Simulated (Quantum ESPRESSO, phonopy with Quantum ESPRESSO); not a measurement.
# Phonon transport in AlAs (F-43m) with pw.x and phono3py

Aim: the lattice thermal conductivity of AlAs, from forces on displaced supercells.

Experimental results on record:
- thermal conductivity 98 W/m/K near room temperature (given in “Combining the AFLOW GIBBS and Elastic Libraries to efficiently and robustly screen thermo-mechanical properties of solids”, 2017, arXiv:1611.05714)

Method: DFT PBE, scalar-relativistic, plane waves, GBRV ultrasoft pseudopotentials, in Quantum ESPRESSO 7.5.

This is a report of a sequence of runs, with most program output left out.

## 1. Set-up

The structure is cubic, space group F-43m (No. 216). Conventional cell: a = 5.661 Å, b = 5.661 Å, c = 5.661 Å, α = 90.00°, β = 90.00°, γ = 90.00°. Al has 4 As at 2.45 Å nearest. As has 4 Al at 2.45 Å nearest. Farther neighbours are not listed.

## 2. Probe on a coarse mesh

A cheap single point shows whether the cell is a metal or an insulator and how far it is from rest; that sets the k-mesh and the occupations of what follows.

probe.in

```
 &control
    calculation='scf',
    prefix='x',
    outdir='./tmp',
    pseudo_dir='./pseudo',
    tprnfor=.true.,
    tstress=.true.,
    verbosity='high',
 /
 &system
    ibrav=0,
    nat=2,
    ntyp=2,
    ecutwfc=40.0,
    ecutrho=240.0,
    occupations='smearing',
    smearing='gaussian',
    degauss=0.01,
 /
 &electrons
    conv_thr=1.0d-07,
    mixing_beta=0.7,
    electron_maxstep=100,
 /
ATOMIC_SPECIES
 Al     26.9815  Al.upf
 As     74.9216  As.upf
CELL_PARAMETERS angstrom
     0.000000000    2.830400000    2.830400000
     2.830400000    0.000000000    2.830400000
     2.830400000    2.830400000    0.000000000
ATOMIC_POSITIONS crystal
 Al     0.000000000   0.000000000   0.000000000
 As     0.250000000   0.250000000   0.250000000
K_POINTS automatic
 6 6 6 0 0 0
```

The run is started by

```sh
$ OMP_NUM_THREADS=1 mpirun -n 8 pw.x -nk 8 -in probe.in > probe.out
```

The job ended after 1.4 s (8 MPI ranks of Arm Neoverse V2, shared host; 10 s of CPU time).

Numbers from this step:

```
volume per atom   : 22.67 Å³
pressure          : 2.823 GPa
gap on the k-mesh : 1.426 eV
```

The start is under 2.8 GPa at this level and looks like an insulator or semiconductor on this mesh.

## 3. Relaxation

Phonons are second derivatives about a minimum, so cell and atoms are relaxed first, inside the symmetry of the start.

relax.in

```
 &control
    calculation='vc-relax',
    prefix='x',
    outdir='./tmp',
    pseudo_dir='./pseudo',
    tprnfor=.true.,
    tstress=.true.,
    forc_conv_thr=2.0d-05,
    etot_conv_thr=1.0d-07,
    nstep=40,
 /
 &system
    ibrav=0,
    nat=2,
    ntyp=2,
    ecutwfc=40.0,
    ecutrho=240.0,
    occupations='fixed',
    nbnd=6,
 /
 &electrons
    conv_thr=1.0d-11,
    mixing_beta=0.7,
    electron_maxstep=100,
 /
 &ions
 /
 &cell
    press_conv_thr=0.1,
 /
ATOMIC_SPECIES
 Al     26.9815  Al.upf
 As     74.9216  As.upf
CELL_PARAMETERS angstrom
     0.000000000    2.830400000    2.830400000
     2.830400000    0.000000000    2.830400000
     2.830400000    2.830400000    0.000000000
ATOMIC_POSITIONS crystal
 Al     0.000000000   0.000000000   0.000000000
 As     0.250000000   0.250000000   0.250000000
K_POINTS automatic
 8 8 8 0 0 0
```

The run is started by

```sh
$ OMP_NUM_THREADS=1 mpirun -n 8 pw.x -nk 8 -in relax.in > relax.out
```

The job ended after 5.8 s (8 MPI ranks; 45 s of CPU time).

Relaxation path:

```tsv
step	energy less that of the first step (eV)	largest force (eV/Å)	volume (Å³)
1	0.0000	0.0000	45.35
2	-0.0091	0.0000	46.00
3	-0.0143	0.0000	46.72
4	-0.0150	0.0000	47.11
5	-0.0150	0.0000	47.12
6	-0.0152	0.0000	47.12
```

```tsv
conventional cell, symmetrised	before	after	change
a (Å)	5.661	5.734	+1.3 %
b (Å)	5.661	5.734	+1.3 %
c (Å)	5.661	5.734	+1.3 %
volume (Å³/atom)	22.67	23.56	+3.9 %
```

Final coordinates:

```xyz
2
Lattice="0.0000 2.8668 2.8668 2.8668 0.0000 2.8668 2.8668 2.8668 0.0000" Properties=species:S:1:pos:R:3 pbc="T T T"
Al    0.0000    0.0000    0.0000
As    1.4334    1.4334    1.4334
```

Numbers from this step:

```yaml
volume_per_atom: 23.56 Å³
pressure: 0.004 GPa
gap_on_the_k_mesh: 1.494 eV
```

After the last step pw.x solved the final cell once more on a basis chosen for it, which moves the energy without moving the atoms.

## 4. Ground state at this cell

A tight ground state at this cell gives the energy of this member; its pressure is the stress at this cutoff, which can carry an offset from the finite basis.

scf.in

```
 &control
    calculation='scf',
    prefix='x',
    outdir='./tmp',
    pseudo_dir='./pseudo',
    tprnfor=.true.,
    tstress=.true.,
 /
 &system
    ibrav=0,
    nat=2,
    ntyp=2,
    ecutwfc=40.0,
    ecutrho=240.0,
    occupations='fixed',
    nbnd=6,
 /
 &electrons
    conv_thr=1.0d-12,
    mixing_beta=0.7,
    electron_maxstep=100,
 /
ATOMIC_SPECIES
 Al     26.9815  Al.upf
 As     74.9216  As.upf
CELL_PARAMETERS angstrom
     0.000000000    2.867000000    2.867000000
     2.867000000    0.000000000    2.867000000
     2.867000000    2.867000000    0.000000000
ATOMIC_POSITIONS crystal
 Al     0.000000000   0.000000000   0.000000000
 As     0.250000000   0.250000000   0.250000000
K_POINTS automatic
 8 8 8 0 0 0
```

The run is started by

```sh
$ OMP_NUM_THREADS=1 mpirun -n 8 pw.x -nk 8 -in scf.in > scf.out
```

Elapsed: 2.2 s, on 8 MPI ranks; 17 s of CPU time.

Numbers from this step:

| Property | Result |
| --- | --- |
| volume per atom | 23.57 Å³ |
| pressure | -0.01100 GPa |
| gap on the k-mesh | 1.495 eV |

On a basis chosen for the relaxed cell the pressure is -0.011 GPa, small enough for phonons.

## 5. Zone-centre response

In a polar crystal the Born charges and ε∞ give the long-range dipole term that a finite supercell misses. They are those of this k-mesh and were not tested on a denser one; where the gap is small they converge slowly, and the LO modes with them.

ph.in

```
phonons
 &inputph
    prefix='x',
    outdir='./tmp',
    fildyn='x.dyn',
    tr2_ph=1.0d-18,
    epsil=.true.,
 /
0.000000000 0.000000000 0.000000000
```

scf.in is that of step 4.

The run is started by

```sh
$ OMP_NUM_THREADS=1 mpirun -n 8 ph.x -nk 8 -in ph.in > ph.out
```

Elapsed: 17 s, on 8 MPI ranks.

Numbers from this step:

| Quantity | Value |
| --- | --- |
| Γ frequencies | -3, -3, -3, 346.5, 346.5, 346.5 cm⁻¹ (negative: imaginary) |
| Γ symmetry | T_2 G_15 P_4 I+R, T_2 G_15 P_4 I+R, T_2 G_15 P_4 I+R, T_2 G_15 P_4 I+R, T_2 G_15 P_4 I+R, T_2 G_15 P_4 I+R |

ε∞:

```
10.14  0.00  0.00
 0.00 10.14  0.00
 0.00  0.00 10.14
```

Born charge (rows field, columns displacement), before the sum rule (e), principal values of the symmetric part by kind of site:

```tsv
atom	atoms with these values	low	middle	high	mean
Al1	1	2.14	2.14	2.14	2.14
As2	1	-2.21	-2.21	-2.21	-2.21
```

In full for As2:

```
-2.21  0.00  0.00
 0.00 -2.21  0.00
 0.00  0.00 -2.21
```

The Born charges sum to zero within 0.077 e; the rest is removed before use. Acoustic frequencies in this log differ from zero by the error of the sum rule, which ph.x does not impose.

## 6. A displaced supercell

One atom (for the harmonic constants) or a pair of atoms (for the cubic ones) is moved by a few hundredths of an ångström; the forces on all atoms give a column of force constants. The threshold is tight because the forces are small.

System of this step: AlAs. The cell holds 54 atoms: 27 Al and 27 As. Cell: a = 12.164 Å, b = 12.164 Å, c = 12.164 Å, α = 60.0°, β = 60.0°, γ = 60.0°. It derives from AlAs, repeated 3×3×3.

disp-00001.in

```
 &control
    calculation='scf',
    prefix='x',
    outdir='./tmp',
    pseudo_dir='./pseudo',
    tprnfor=.true.,
    disk_io='none',
 /
 &system
    ibrav=0,
    nat=54,
    ntyp=2,
    ecutwfc=40.0,
    ecutrho=240.0,
    occupations='fixed',
    nbnd=110,
 /
 &electrons
    conv_thr=1.0d-11,
    mixing_beta=0.7,
    electron_maxstep=100,
 /
ATOMIC_SPECIES
 Al     26.9815  Al.upf
 As     74.9216  As.upf
CELL_PARAMETERS angstrom
     0.000000000    8.601000000    8.601000000
     8.601000000    0.000000000    8.601000000
     8.601000000    8.601000000    0.000000000
ATOMIC_POSITIONS crystal
 Al     0.001644243   0.000000000   0.000000000
 Al     0.333333333   0.000000000   0.000000000
 Al     0.666666667   0.000000000   0.000000000
 Al     0.000000000   0.333333333   0.000000000
 Al     0.333333333   0.333333333   0.000000000
 Al     0.666666667   0.333333333   0.000000000
 Al     0.000000000   0.666666667   0.000000000
 Al     0.333333333   0.666666667   0.000000000
[... 42 atom lines left out ...]
 As     0.750000000   0.416666667   0.750000000
 As     0.083333333   0.750000000   0.750000000
 As     0.416666667   0.750000000   0.750000000
 As     0.750000000   0.750000000   0.750000000
K_POINTS automatic
 2 2 2 0 0 0
```

The run is started by

```sh
$ OMP_NUM_THREADS=1 mpirun -n 4 pw.x -nk 4 -in disp-00001.in > disp-00001.out
```

It took 14 min on 4 MPI ranks.

Numbers from this step:

- gap on the k-mesh: 1.489 eV

At this level the gap is 1.49 eV on the k-mesh of the self-consistent run, which can miss the band edges.

## 7. Harmonic constants from the forces

This step: DFT PBE, scalar-relativistic, plane waves, GBRV ultrasoft pseudopotentials (phonopy with Quantum ESPRESSO 4.10.0 / 7.5).

Run time: 16 min. Hardware: 8 threads; 2 h of CPU time.

Numbers from this step:

* point group: -43m
* highest frequency: 382 cm⁻¹
* Debye temperature from the second moment: 474 K
* lowest frequency on the path: 0 cm⁻¹
* zero-point energy: 0.08512 eV/cell
* Γ frequencies: 0, 0, 0, 346.7, 346.7, 346.7 cm⁻¹ (negative: imaginary)

Phonopy, LO-TO term from ph.x's tensors. The phonon branches at the labelled points (cm⁻¹):

```tsv
point	branch 1	branch 2	branch 3	branch 4	branch 5	branch 6
Γ	0	0	0	347	347	380
halfway	81	81	143	330	330	381
X	98	98	210	305	305	371
halfway	98	109	206	307	308	365
U	98	131	195	311	314	352
jump to K	98	131	195	311	314	352
halfway	66	98	150	337	338	362
Γ	0	0	0	347	347	380
halfway	58	58	142	339	339	372
L	75	75	206	330	330	349
halfway	92	119	195	318	334	338
W	117	123	190	308	333	334
halfway	108	109	201	306	312	359
X	98	98	210	305	305	371
```

Phonopy on the run's constants, 17x17x17 mesh, Gaussian sigma 3.0 cm⁻¹. The modes by wavenumber; read off at these points; values in 1/cm⁻¹/cell:

```tsv
wavenumber (cm⁻¹)	Al	As
-10.0	0	0
0.0	2.0e-5	5.8e-5
10.0	2.1e-5	5.2e-5
20.0	1.7e-4	4.6e-4
30.0	3.6e-4	0.00102
40.0	5.7e-4	0.00161
50.0	0.00117	0.00337
60.0	0.00194	0.00569
70.0	0.00382	0.0113
80.0	0.00746	0.0219
90.0	0.00999	0.0291
96.6	0.0124	0.0346
100.0	0.0117	0.0326
110.0	0.00618	0.0179
120.0	0.005	0.0143
130.0	0.00469	0.0135
140.0	8.2e-4	0.00315
150.0	6.5e-4	0.00347
160.0	7.3e-4	0.00454
170.0	8.6e-4	0.00651
180.0	0.00111	0.0120
190.0	0.00146	0.0392
200.0	4.6e-4	0.0166
210.0	2.2e-5	0.00187
220.0	0	0
230.0	0	0
240.0	0	0
250.0	0	0
260.0	0	0
270.0	0	0
280.0	0	0
290.0	0	0
300.0	9.1e-4	4.0e-4
310.0	0.0292	0.0112
320.0	0.0361	0.0112
330.0	0.0605	0.0186
333.2	0.0633	0.0193
340.0	0.0477	0.0110
350.0	0.0248	0.00237
360.0	0.0187	0.00172
370.0	0.0166	0.00211
380.0	0.00873	0.00209
390.0	4.3e-5	9.6e-6
400.0	0	0
```

Harmonic. Thermo, by row:

```tsv
T (K)	F_vib (meV/atom)	S (J/mol-atom/K)	C_V (J/mol-atom/K)
0	42.56	0	0
50	42.16	2.69	5.489
100	39.26	8.574	11.97
150	33.29	14.38	16.63
200	24.46	19.59	19.45
250	13.11	24.12	21.13
300	-0.44	28.07	22.16
350	-15.9	31.54	22.84
400	-33.07	34.63	23.3
450	-51.74	37.39	23.63
500	-71.77	39.89	23.87
550	-93.05	42.18	24.05
600	-115.5	44.27	24.18
650	-138.9	46.22	24.29
700	-163.3	48.02	24.38
750	-188.7	49.7	24.45
800	-214.8	51.28	24.51
850	-241.8	52.77	24.56
900	-269.5	54.18	24.6
950	-297.9	55.51	24.63
1000	-327	56.77	24.66
```

No LO-TO term. Modes at Γ, with each element's share of the kinetic energy:

```tsv
mode	frequency (cm⁻¹)	symmetry	Al %	As %
1	0.0	T2	26	74
2	0.0	T2	26	74
3	0.0	T2	26	74
4	346.7	T2	74	26
5	346.7	T2	74	26
6	346.7	T2	74	26
```

Displacements in mode 6 (346.7 cm⁻¹), the largest set to 1:
```
Al1  0.00  1.00 -0.15
As2  0.00 -0.36  0.06
```

No mode is imaginary beyond numerical noise along the path.

The time given is that of the 2 pw.x runs on displaced cells behind this step.

## 8. Summary of results

```json
{
 "κ at 300 K": "not obtained"
}
```

In words: The third-order batch did not finish on sound settings.

[Logs are printed without paths, hosts, clocks, repeated set-up lines and the standing remarks that a program may print on its own settings, such as how far it seeks lower states.]

[Hosts, paths, dates, database ids (printed as entryN), source tags and the programs' standing remarks are cut or masked in the printed files.]

[A step with changed settings may run another functional than the one named; its input shows which.]

[Of the runs on displaced cells, only some may be shown.]
